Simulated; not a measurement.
## NiO (R-3m): phonon inputs changed

Wanted: the effect of changed and faulty phonon settings on NiO (R-3m).

Main program and level: unnamed code; DFT PBEsol, scalar-relativistic, plane waves, PAW; PAW set soft_1.

## Step 1: Starting point

The structure is trigonal, space group R-3m (No. 166). The conventional cell has a = 2.924 Å, b = 2.924 Å, c = 7.089 Å, α = 90.00°, β = 90.00°, γ = 120.00°. Nearest to Ni lie 6 O at 2.06 Å. Nearest to O lie 6 Ni at 2.06 Å. Farther neighbours and most contacts between anions are not listed.

## Step 2: Zone-centre response

The cell comes from relaxations at this level that are not shown. The zone centre is the only wavevector solved here; it holds the modes that light can see, as far as symmetry allows. The response to a homogeneous field gives the Born charges and the dielectric tensor.

Contents of input.yaml:

```yaml
crystal:
  lattice:
    - [2.0673069892, 0.0, -2.0673069892]
    - [2.0673069892, -2.0673069892, 0.0]
    - [-2.0394028253, -2.0394028253, -4.1067098145]
  atoms:
    - { symbol: Ni, position: [0.0, 0.5, 0.5], spin: -1.42 }
    - { symbol: Ni, position: [0.0, 0.0, 0.0], spin: 1.42 }
    - { symbol: O, position: [0.5, 0.25, 0.75] }
    - { symbol: O, position: [0.5, 0.75, 0.25] }
kpoints:
  mp_grid: { grid: [12, 12, 12] }
hamiltonian:
  xc: pbesol
  pseudopotentials: { kind: paw, paw: { folder: soft_1 }, xc_functional: pbe }
scf:
  occupations: { method: gaussian, width: 0.02 }
output:
  eigenvalues: true
  populations: true
magnetization:
  spin_polarized: true
phonons:
  method: dfpt
  dielectric: true
  rigid_motions: translations
```

Started as:

```
$ dft run input.yaml --threads 4 --pin off --max-ram 10240MiB --backend cpu --events-out ev --progress --plain --runs-dir out
```

Numbers of over 12 decimals in the logs are rounded to 6 here.

What it wrote:

```text
Engine: dft, aarch64-unknown-linux-gnu
Pseudopotentials: kind: paw
Pseudopotential: Ni, paw, valence charge 18, recommended cutoff 420 eV (normal), soft_1/Ni.paw
Pseudopotential: O, paw, valence charge 6, recommended cutoff 420 eV (normal), soft_1/O.paw
Functional definition: PBEsol
  exchange = pbesol_x
  correlation = pbesol_c
Crystal: 4 atoms, lattice volume = 34.983 Å³
Basis set: ecut = 420 eV, 675 PW (Γ), exchange–correlation on 72×72×72 points (8 copies of the dense FFT grid, shifted against one another)
Bands: 31, of which v1, the nominal top of the filled ones, is band 24 counted from 1 (23 counted from 0)
Symmetry: 12 space group operations
Space group: R-3m (ITA 166), of the structure as read, at distance tolerance 3.3e-5 Å
Magnetic group: BNS 166.102 (UNI 1332), of the structure as read, at distance tolerance 3.3e-5 Å
k-points: 189 of 1728
Non-local potential: Ni, projectors of the file, l = 0: 3, l = 1: 2, l = 2: 3, l = 3: 1
Non-local potential: O, projectors of the file, l = 0: 2, l = 1: 2, l = 2: 1
PAW form: soft (Blöchl's): semilocal exchange-correlation on the pseudo side does not see the compensation charge
PAW frozen core: Ni, regenerated for the run's functional, and the local potential with it (the file was generated under x = pbe(κ = 0.804, μ = 0.219515), c = pbe(β = 0.066725))
PAW frozen core: O, regenerated for the run's functional, and the local potential with it (the file was generated under x = pbe(κ = 0.804, μ = 0.219515), c = pbe(β = 0.066725))
PAW one-centre angular grid: Ni, 590 points (default); XC on 64 Gauss nodes
PAW one-centre angular grid: O, 110 points (default); XC on 64 Gauss nodes
Initial density: superposition of atomic densities (chi_scale 0.1, normalization cell, long waves kept (reshape's long-wave potential 0.00 eV rms))
Starting moments: Σ|m| = 2.84 μB on 2 of 4 sites
Starting magnetic order: antiferromagnet; a translation exchanges its spin sublattices: spin-degenerate at every k-point
Initial wavefunctions: pseudopotential atomic-orbital guess
Functional: x = pbesol(κ = 0.804, μ = 0.123457), c = pbesol(β = 0.046)
SCF 1 converged in 11 iterations: F = -12729.089067 eV  dr2 = 2.19e-10
  greatest PAW one-centre occupation: 1.002 electrons in one spin orbital (limit 2), on the Ni atom at site 1 (counted from 0), in its partial waves of l = 1
a single point of the input's cell can leave the moments in the input for a lower state (scf.lower_state_search): this run first made a single point of its cell. This run's own SCFs start from the density of the state that the single point found, with the moments in the input. The single point stayed on the moments in the input.
k-points: 476 of 1728 (irreducible under 2 space group operations, time reversal used)
Initial density: read from a saved state, or passed on in memory by an earlier SCF of this step, an earlier step, the calling program or the single point that the run made first
Stability of the state it starts from, as read at its close in the collinear treatment: not read negative (Ritz values of 1 − χ₀K, real part plus size of imaginary part, from 0.77 to 0.95, by its mixing steps under the symmetry group of the SCF that read it); its run was given moments
Starting moments: Σ|m| = 2.84 μB on 2 of 4 sites; this step starts from the density that it was given
iter 1 solved again at ethr=2.00e-8 eV; its pass at ethr=3.10e-3 eV (dr2=9.60e-6 eV) is discarded
SCF iter   1: F=—  HF=-12729.089064 eV  |F-HF|=—  |Δ(HF+E_count)|=         —  Δρ=2.06e-7 (↑2.06e-7 ↓2.06e-7)  dr2=1.72e-11  dr2_m=3.93e-12  M=0.000 μB ∫|m|=2.864 μB  β_m=0.65  ethr=2.00e-8  ⟨swp⟩=3.1  Hψ=97768  notcnv=0
eigensolver tolerance schedule: the retry pair's looser diagonalisation over-reported the residual by 557620.44 of it (diagonalisation noise at an unbounded share of the residual, at the tolerance the schedule requests for it); recorded, not acted on — ethr = c·dr2/N_el stays at c = 1.0e-1
preconditioner: auto → none  [insulator: Δε(μ)=0.753 eV  Ē_g=12.426 eV  σ=0.020 eV  W_gap=1.00  n_scr=16 (ndim 8)  ℏωp=35.5 eV  f_vac=0.000  D(μ)=0.00/eV (n_scr^D=0)  ε∞_Penn≈9.2]
SCF iter   2: F=—  HF=-12729.089067 eV  |F-HF|=—  |Δ(HF+E_count)|=   2.42e-6  Δρ=2.07e-7 (↑2.07e-7 ↓2.07e-7)  dr2=2.82e-11  dr2_m=1.29e-12  M=0.000 μB ∫|m|=2.864 μB  β_m=0.51  ethr=1.00e-12  ⟨swp⟩=5.2  Hψ=90294  notcnv=0
SCF iter   3: F=-12729.089067 eV  HF=-12729.089067 eV  |F-HF|=0.00e0  |Δ(HF+E_count)|=  3.64e-12  Δρ=7.75e-8 (↑7.75e-8 ↓7.75e-8)  dr2=4.33e-12  dr2_m=1.95e-13  M=0.000 μB ∫|m|=2.864 μB  ethr=1.00e-12  ⟨swp⟩=4.3  Hψ=63712  notcnv=0
SCF 2 converged in 3 iterations: F = -12729.089067 eV  dr2 = 4.33e-12
NSCF: frozen V_eff on 5 k-points
DFPT response loops at Γ: preconditioner auto → Resta (q_TF=auto, 2.876 Å⁻¹)  ε∞=8.9 (no band partly filled); β = 1.00, the filter's whole step (`scf.mixing.beta` (0.30) is not read by the response loops at its default; to damp them type it under 1.00, their step now; it binds the ground state too); Broyden in place of MSR1
── the response to a field inside a basis, on 12×12×12 k-points: an SCF that follows is theirs, and a resumed run solves both again ──
Bands: 25, of which v1, the nominal top of the filled ones, is band 24 counted from 1 (23 counted from 0)
k-points: 474 of 1728 (irreducible under 4 space group operations)
Initial density: handed on by an earlier stage of this run
Initial wavefunctions: pseudopotential atomic-orbital guess (no wavefunctions were taken with the density)
Eigensolver: Dense (948 Hₖ)
SCF iter   1: F=—  HF=-12729.081284 eV  |F-HF|=—  |Δ(HF+E_count)|=         —  Δρ=3.37e-4 (↑3.37e-4 ↓3.37e-4)  dr2=4.62e-5  dr2_m=1.16e-6  M=0.000 μB ∫|m|=2.864 μB  β_m=0.30  ethr=1.00e-1
preconditioner: auto → none  [insulator: Δε(μ)=0.744 eV  Ē_g=6.166 eV  σ=0.020 eV  W_gap=1.00  n_scr=16 (ndim 8)  ℏωp=35.5 eV  f_vac=0.000  D(μ)=0.00/eV (n_scr^D=0)  ε∞_Penn≈34.2]
SCF iter   2: F=—  HF=-12729.081284 eV  |F-HF|=—  |Δ(HF+E_count)|=   2.15e-7  Δρ=3.01e-4 (↑3.01e-4 ↓3.01e-4)  dr2=5.12e-5  dr2_m=5.53e-7  M=0.000 μB ∫|m|=2.864 μB  β_m=0.65  ethr=9.63e-8
SCF iter   3: F=—  HF=-12729.081390 eV  |F-HF|=—  |Δ(HF+E_count)|=   1.06e-4  Δρ=8.18e-4 (↑8.18e-4 ↓8.18e-4)  dr2=5.58e-4  dr2_m=3.54e-5  M=0.000 μB ∫|m|=2.868 μB  β_m=0.42  ethr=9.63e-8  recentre
SCF iter   4: F=—  HF=-12729.081288 eV  |F-HF|=—  |Δ(HF+E_count)|=   1.02e-4  Δρ=2.48e-5 (↑2.48e-5 ↓2.48e-5)  dr2=1.71e-7  dr2_m=1.14e-7  M=0.000 μB ∫|m|=2.864 μB  β_m=0.58  ethr=9.63e-8
iter 5 did not close the SCF: its close was put off for a magnetic moment that had not settled (scf_convergence_deferred on its scf_iter line)
SCF iter   5: F=-12729.081289 eV  HF=-12729.081289 eV  |F-HF|=2.21e-8  |Δ(HF+E_count)|=   4.60e-8  Δρ=1.34e-5 (↑1.34e-5 ↓1.34e-5)  dr2=4.85e-8  dr2_m=4.37e-8  M=0.000 μB ∫|m|=2.864 μB  β_m=0.76  ethr=3.55e-10
SCF iter   6: F=-12729.081289 eV  HF=-12729.081289 eV  |F-HF|=3.08e-8  |Δ(HF+E_count)|=   1.24e-8  Δρ=7.10e-6 (↑7.10e-6 ↓7.10e-6)  dr2=2.79e-8  dr2_m=2.76e-9  M=0.000 μB ∫|m|=2.865 μB  ethr=1.01e-10
SCF 1 converged in 6 iterations: F = -12729.081289 eV  dr2 = 2.79e-8
DFPT response loops at Γ: preconditioner auto → Resta (q_TF=auto, 2.876 Å⁻¹)  ε∞=9.0 (no band partly filled); β = 1.00, the filter's whole step (`scf.mixing.beta` (0.30) is not read by the response loops at its default; to damp them type it under 1.00, their step now; it binds the ground state too); Broyden in place of MSR1
SCF converged after 3 iterations
Magnetization: 0.0000 μB (24.0000 up, 24.0000 down)
Absolute magnetization: 2.8600 μB (∫|ρ↑−ρ↓|, with the PAW one-centre terms)
Spin contamination: 1.3972 ħ² per cell (⟨S²⟩ above its minimum at these occupations)
Per-site moments (μB) at R_I (Å): [(-1.289733, 0.849896), (1.289733, 0.849896), (1.5446291974344882e-16, 0.849896), (-1.3334419193144226e-16, 0.849896)]
Free energy (F): -12729.089067 eV
Harris-Foulkes:  -12729.089067 eV  (|F-HF|=0.00e0)
Internal energy: -12729.089067 eV  (E = F + TS)
E sigma→0 (E₀):  -12729.089067 eV
Fermi energy:    14.902374 eV
--- Per-component energies (eV) ---
  E_band       = -627.960159
  E_kinetic    = 1005.255547
  E_local      = -6446.338541  (includes V_loc(G=0)·N_el)
  E_nonlocal   = -114.237608
  E_hartree    = 3339.509606
  E_xc         = -361.582709
  E_vxc        = -466.795896  (∫ρ·V_xc dr)
  E_paw        = -3561.697800  (= ΣΔE_a)
  E_vpaw       = -1284.865712  (= ΣTr[D̂ρ^β])
  E_aug_tail   = 0.003053  (compensation charges beyond the density's cutoff)
  E_ewald      = -6590.465769
  E_core_change = 0.465154  (= ΣΔE_core)
  E_smearing   = -0.000000  (= −TS)
  E_closure    = -0.000000  (closes the sum)
  Σ components = -12729.089067   (vs F -12729.089067, Δ=0.00e0)
--- Band table (eV; the first three rows and the last of 952) ---
  k-point 0 ↑: bands = [... 20 lower, 12.8932, 13.9000, 13.9000, 14.2353, 16.5396, 16.5396, 16.7575, 20.4690, ... 3 higher]
  k-point 1 ↑: bands = [... 20 lower, 13.0461, 13.8912, 13.8912, 14.2103, 16.5079, 16.5079, 16.8946, 20.4764, ... 3 higher]
  k-point 2 ↑: bands = [... 20 lower, 13.3562, 13.8712, 13.8712, 14.1406, 16.4165, 16.4165, 17.2643, 20.4771, ... 3 higher]
  k-point 475 ↓: bands = [... 20 lower, 13.7345, 14.1151, 14.2790, 14.4089, 16.5752, 16.6287, 20.5638, 21.4422, ... 3 higher]
--- Phonons (Γ-DFPT): 3 representative perturbations + reference, on 476 of 1728 k-points (Σ response iterations 10) ---
  k mesh reduced under 2 symmetry operations, with k and −k counted as one. Each operation leaves every solved perturbation unchanged. A smaller set is not considered because the run solves the response to a homogeneous field
  ASR residual: 7.591e-5 → 0.000e0 eV/Å²; symmetrization residual: 5.016e-7 eV/Å²
  ASR residual per site (eV/Å²): 7.59e-5 7.55e-5 3.17e-6 3.17e-6
  Γ frequencies (cm⁻¹): 0.00 0.00 0.00 190.73 190.73 272.90 272.90 277.03 321.29 371.74 371.74 431.44
  ε∞ (high-frequency dielectric tensor):
       22.245272     0.213216     0.213216
        0.213216    22.245272     0.213216
        0.213216     0.213216    22.245272
  ε⁰ (static dielectric tensor: ions relaxed, cell fixed):
       32.226153     2.463851     2.463851
        2.463851    32.226153     2.463851
        2.463851     2.463851    32.226153
  ε⁰ − ε∞ (ionic part):
        9.980881     2.250635     2.250635
        2.250635     9.980881     2.250635
        2.250635     2.250635     9.980881
  softest optical mode at Γ: 190.73 cm⁻¹; the repairs (sum rule, projections) moved no ω² at Γ by more than (0.69 cm⁻¹)²
  Born effective charges Z* (e; rows j = field, columns β = displacement):
    site 0:
         2.31822    0.13326    0.13326
         0.13326    2.31822    0.13326
         0.13326    0.13326    2.31822
    site 1:
         2.31823    0.13326    0.13326
         0.13326    2.31823    0.13326
         0.13326    0.13326    2.31823
    site 2:
        -2.31823   -0.13326   -0.13326
        -0.13326   -2.31823   -0.13326
        -0.13326   -0.13326   -2.31823
    site 3:
        -2.31823   -0.13326   -0.13326
        -0.13326   -2.31823   -0.13326
        -0.13326   -0.13326   -2.31823
  Z* charge neutrality: 1.291e-3 e pre-enforcement
  solved inside a basis spanned on kpoints, on 12×12×12 k-points, its susceptibility summed on 16×16×12: ε∞ is read to err by 7.2e-2, Z* by 1.9e-2 e (field_mesh: kpoints solves on kpoints); Z* is corrected for what the basis lacks
  optical modes at Γ without the LO–TO term, one row a degenerate level:
      ω (cm⁻¹)  modes    IR ((D/Å)²/amu)
        190.73      2             0.0000
        272.90      2             0.0000
        277.03      1             0.0000
        321.29      1            24.5202
        371.74      2            35.0432
        431.44      1             0.0000
  optical modes at Γ + LO–TO along q̂ = [1.0000, 0.0000, 0.0000]:
      ω (cm⁻¹)  modes    IR ((D/Å)²/amu)
        190.73      2             0.0000
        272.90      2             0.0000
        277.03      1             0.0000
        336.27      1            23.2595
        371.74      1            17.5216
        427.50      1            18.7823
        431.44      1             0.0000
  optical modes at Γ + LO–TO along q̂ = [0.0000, 1.0000, 0.0000]:
      ω (cm⁻¹)  modes    IR ((D/Å)²/amu)
        190.73      2             0.0000
        272.90      2             0.0000
        277.03      1             0.0000
        336.27      1            23.2595
        371.74      1            17.5216
        427.50      1            18.7823
        431.44      1             0.0000
  optical modes at Γ + LO–TO along q̂ = [0.0000, 0.0000, 1.0000]:
      ω (cm⁻¹)  modes    IR ((D/Å)²/amu)
        190.73      2             0.0000
        272.90      2             0.0000
        277.03      1             0.0000
        336.27      1            23.2595
        371.74      1            17.5216
        427.50      1            18.7823
        431.44      1             0.0000
--- Löwdin populations: 4 sites ---
  site symbol       q [e]    m [muB]
     0     Ni     17.0040    -1.2473
     1     Ni     17.0040     1.2473
     2      O      6.8774    -0.0000
     3      O      6.8774    -0.0000
  spilling = 0.004941 (of n_electrons = 48.000000)
```

Elapsed: 6.3 min, on 4 threads of Arm Neoverse V1, shared host; peak memory 5.2 GiB; 24 min of CPU time.

In the SCF lines HF is the Harris–Foulkes energy and dr2 the Hartree energy of the density residual, in eV; the loop may stop once dr2 is under the threshold and the program's other checks hold. Hψ counts applications of the Hamiltonian.

This step gave:

| Item | Value |
| --- | --- |
| absolute magnetization | 2.860 μB |
| site moments | -1.290, 1.290, 1.54e-16, -1.33e-16 μB |
| gap on the k-mesh | 0.7534 eV |
| volume per atom | 8.746 Å³ |
| gap by spin | 0.7534, 0.7534 eV |
| sum-rule residual before enforcement | 7.59e-5 eV/Å² |
| miss of the charge sum rule | 0.001291 e |
| estimated error of the dielectric tensor | 0.07150 |
| estimated error of the Born charges | 0.01914 e |
| highest optical mode at the zone centre (no LO-TO term) | 431.4 cm⁻¹ |
| lowest optical zone-centre mode | 190.7 cm⁻¹ |
| mean high-frequency dielectric constant | 22.25 |
| largest Born charge (third of the trace) | 2.318 e |
| mean static dielectric constant | 32.23 |
| top of the zone-centre spectrum with the field | 431.4 cm⁻¹ |

Without the LO-TO term. Patterns of degenerate modes are one choice out of their space. Modes at Γ, with each element's share of the kinetic energy:

| mode | frequency (cm⁻¹) | Ni % | O % |
| --- | --- | --- | --- |
| 1 | 0.0 | 79 | 21 |
| 2 | 0.0 | 79 | 21 |
| 3 | 0.0 | 79 | 21 |
| 4 | 190.7 | 100 | 0 |
| 5 | 190.7 | 100 | 0 |
| 6 | 272.9 | 0 | 100 |
| 7 | 272.9 | 0 | 100 |
| 8 | 277.0 | 100 | 0 |
| 9 | 321.3 | 21 | 79 |
| 10 | 371.7 | 21 | 79 |
| 11 | 371.7 | 21 | 79 |
| 12 | 431.4 | 0 | 100 |

Displacements in mode 4 (190.7 cm⁻¹), the largest set to 1:
```
Ni1 -0.53 -0.47  1.00
Ni2  0.53  0.47 -1.00
O3   0.00  0.00  0.00
O4   0.00  0.00  0.00
```

Displacements in mode 6 (272.9 cm⁻¹), the largest set to 1:
```
Ni1  0.00  0.00  0.00
Ni2  0.00  0.00  0.00
O3   0.49  0.51 -1.00
O4  -0.49 -0.51  1.00
```

Before it was imposed, the acoustic sum rule was missed by 7.6e-5 eV/Å² and the charge sum rule by 0.0013 e. Small misses are needed for a sound result but don't prove that mesh and cutoff are converged. The lowest optical mode is real, 191 cm⁻¹.

## Step 3: Test: Raman on, field off

The change under test: Raman on, field off. Against the base run the input also has a cap on SCF iterations.

This step: DFT PBEsol, scalar-relativistic, plane waves, PAW.

input.yaml, as its differences from that of step 2:

```diff
@@ -17,2 +17,3 @@
   occupations: { method: gaussian, width: 0.02 }
+  max_iter: 100
 output:
@@ -24,3 +25,3 @@
   method: dfpt
-  dielectric: true
-  rigid_motions: translations
+  dielectric: false
+  raman: true
```

What it wrote:

```text
Error: invalid value for `phonons.raman`: set without dielectric: true under method: dfpt — Raman tensors are formed of the response to a field; remove raman, or set dielectric: true
```

The job ended after 0.02 s (4 threads; peak memory 0.031 GiB).

The input was rejected at the start.

The program's message: “Error: invalid value for `phonons.raman`: set without dielectric: true under method: dfpt — Raman tensors are formed of the response to a field; remove raman, or set dielectric: true”

The fault put into the input: Raman tensors without the field response.

## Step 4: Results

| Property | Result |
| --- | --- |
| highest optical mode at the zone centre (no LO-TO term), base | 431 cm⁻¹ |
| lowest optical zone-centre mode, base | 191 cm⁻¹ |

**Reading.** With Raman on, field off the run was refused at the start: Raman tensors without the field response. The magnetic order is imposed (antiferromagnetic, q = (0.5, 0.5, 0.5), in the reciprocal basis of the primitive cell) and the runs use its cell of 4 atoms, a multiple of the chemical cell, so that Γ here also holds zone-boundary modes of the chemical cell; it can lower the symmetry of the database entry. The magnetic state is the one that the run reached from its starting moments; a lower one was not ruled out. The PAW files were made for PBE and serve the other functionals too. These are harmonic frequencies at zero temperature: anharmonic shifts, linewidths and thermal expansion are left out.

[Logs are printed without paths, hosts, clocks, repeated set-up lines and the standing remarks that a program may print on its own settings, such as how far it seeks lower states.]

[Hosts, paths, dates, database ids (printed as entryN), source tags and the programs' standing remarks are cut or masked in the printed files.]
